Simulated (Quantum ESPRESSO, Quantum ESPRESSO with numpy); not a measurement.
## BP: pressure against V/V0, fitted and tested on a withheld row

System: BP, 1 B and 1 P in the cell, space group F-43m. Cell as run: a = 3.197, b = 3.197, c = 3.197 Å, angles 60.0, 60.0, 60.0°, 2 atoms. From the study “BP: band edges against volume”.

Method: DFT PBEsol, scalar-relativistic, plane waves, GBRV ultrasoft pseudopotentials (Quantum ESPRESSO 7.5). Settings shared by all rows: cutoff 40 Ry, 8×8×8 k-mesh. A parabola through the 5 volumes nearest rest with the conduction minimum at Γ–X gives dE_g/dlnV = 1.39 eV at V/V0 = 1, and the pressures give a bulk modulus of 170 GPa there, so the gap moves by -8 meV/GPa. Semilocal functionals usually give gaps that are too small, and light masses that are too light along with them. Without spin–orbit coupling the valence top is threefold; the coupling would split off one band and change the heavy-hole masses.

Symmetry fixes shape and sites; hole masses are thermal values and scatter by a few per cent.

Computed values, one withheld:

```tsv
V/V0	pressure (GPa)
0.88	27.47
0.91	19.05
0.94	11.77
0.96	7.46
0.98	3.55
1	0.00
1.02	-3.23
1.04	?
1.06	-8.83
```

**Question.** What pressure should the row at V/V0 = 1.04 hold? Fit a suitable law to the other rows.

**Law.** The bulk modulus is B = −dP/d ln V, and it changes with volume, so the pressure is fitted as a parabola in u = ln(V/0.98). In symbols, P = c0 + c1 u + c2 u², with pressure in GPa.

**Fit.** Least squares on 8 rows gives c0 = 3.5304, c1 = -184.294 and c2 = 349.625.

```tsv
V/V0	u	computed	fit	computed − fit
0.88	-0.10763	27.47	27.416	0.054
0.91	-0.074108	19.05	19.108	-0.058
0.94	-0.041673	11.77	11.818	-0.048
0.96	-0.020619	7.46	7.479	-0.019
0.98	0	3.55	3.530	0.020
1	0.020203	0.00	-0.050	0.050
1.02	0.040005	-3.23	-3.283	0.053
1.06	0.078472	-8.83	-8.779	-0.051
```

At V = 0.98, where u = 0, the slope gives B = −dP/d ln V = 184 GPa. The fit crosses zero pressure at u = 0.0199, V = 0.9997.

**Prediction.** At V/V0 = 1.04, u = 0.059423, so the law predicts -6.186 GPa. The computed value is -6.17 GPa, 0.016 above the prediction (0.3 % of it). The row lies between fitted rows, so this is an interpolation. The miss is smaller than the rms residual of the fit, 0.046.

Measured cost of this study's runs, whether or not they are used above (Quantum ESPRESSO's pw.x, PBEsol, BP, 2 atoms, cutoff 40 Ry), all on 4 MPI ranks of Arm Neoverse V2, shared host:

| run | k-mesh | dense mesh | runs | wall time |
| --- | --- | --- | --- | --- |
| SCF | 6×6×6 | – | 1 | 1.3 s |
| cell relaxation | 8×8×8 | – | 1 | 4.4 s |
| SCF | 8×8×8 | – | 10 | 1.6 to 1.7 s each |
| states at fixed density | 16×16×16 | 16×16×16 | 9 | 6.2 to 6.5 s each |
| bands at fixed density | – | – | 35 | 1.6 to 4.9 s each |

Each time is that of one step. Some steps read the files of earlier runs, which need not all be listed here.

[Launcher and loader lines and one remark on files are left out of these logs.]

[Logs are printed without paths, hosts, clocks, repeated set-up lines and the standing remarks that a program may print on its own settings, such as how far it seeks lower states.]

[Hosts, paths, dates, database ids (printed as entryN), source tags and the programs' standing remarks are cut or masked in the printed files.]
